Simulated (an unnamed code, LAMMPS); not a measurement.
# Settings and their price: glassy 57SiO2-43MgO (mol %) (59 atoms)

Density of this cell: 2.64 g/cm³. The cell holds 59 atoms: 13 Si, 10 Mg and 36 O. Cell: a = 9.068 Å, b = 9.068 Å, c = 9.068 Å, α = 90.0°, β = 90.0°, γ = 90.0°. 59 atoms (13 Si, 10 Mg, 36 O) placed at random at 2.46 g/cm³, melted at 4000 K for 10 ps at fixed volume with the Morse and Coulomb pair potential with partial charges (Pedone, Malavasi, Menziani, Cormack and Segre, J. Phys. Chem. B 110, 11780 (2006)). Quenched from 4000 K to 300 K at 5 K/ps and fixed volume, held 10 ps at zero pressure.

Geometry: as built.

Reference run: Kohn-Sham DFT, PBE, PAW (set soft_2), plane waves (unnamed code), cutoff 420 eV, Γ point, fermi-dirac smearing of 0.025 eV.

```
r.m.s. force component                           : 1.45 eV/Å
pressure                                         : 5.353 GPa
gap (highest filled to lowest empty level) : 3.698 eV
SCF cycles                                       : 9
time                                             : 4.5 s on 4 threads of AMD EPYC 9B14 (Zen 4), shared host
```

Variants, in no order:
A. support functions low
B. k-mesh 2×2×2
C. functional r2SCAN (500 eV)
D. functional revPBE
E. dispersion D3(BJ)+ATM

**Question.** Rank the variants by how far their forces lie from the reference's, least first.

A, E, B, D, C.

```
                      variant  Δ force, r.m.s. (meV/Å)  share of r.m.s. force (%)
     A. support functions low                    0.697                     0.0481
     E. dispersion D3(BJ)+ATM                     6.34                      0.437
              B. k-mesh 2×2×2                     10.5                      0.723
         D. functional revPBE                     45.2                       3.12
C. functional r2SCAN (500 eV)                      140                       9.67
```

[Logs are printed without paths, hosts, clocks, repeated set-up lines and the standing remarks that a program may print on its own settings, such as how far it seeks lower states.]

[Hosts, paths, dates, database ids (printed as entryN), source tags and the programs' standing remarks are cut or masked in the printed files.]
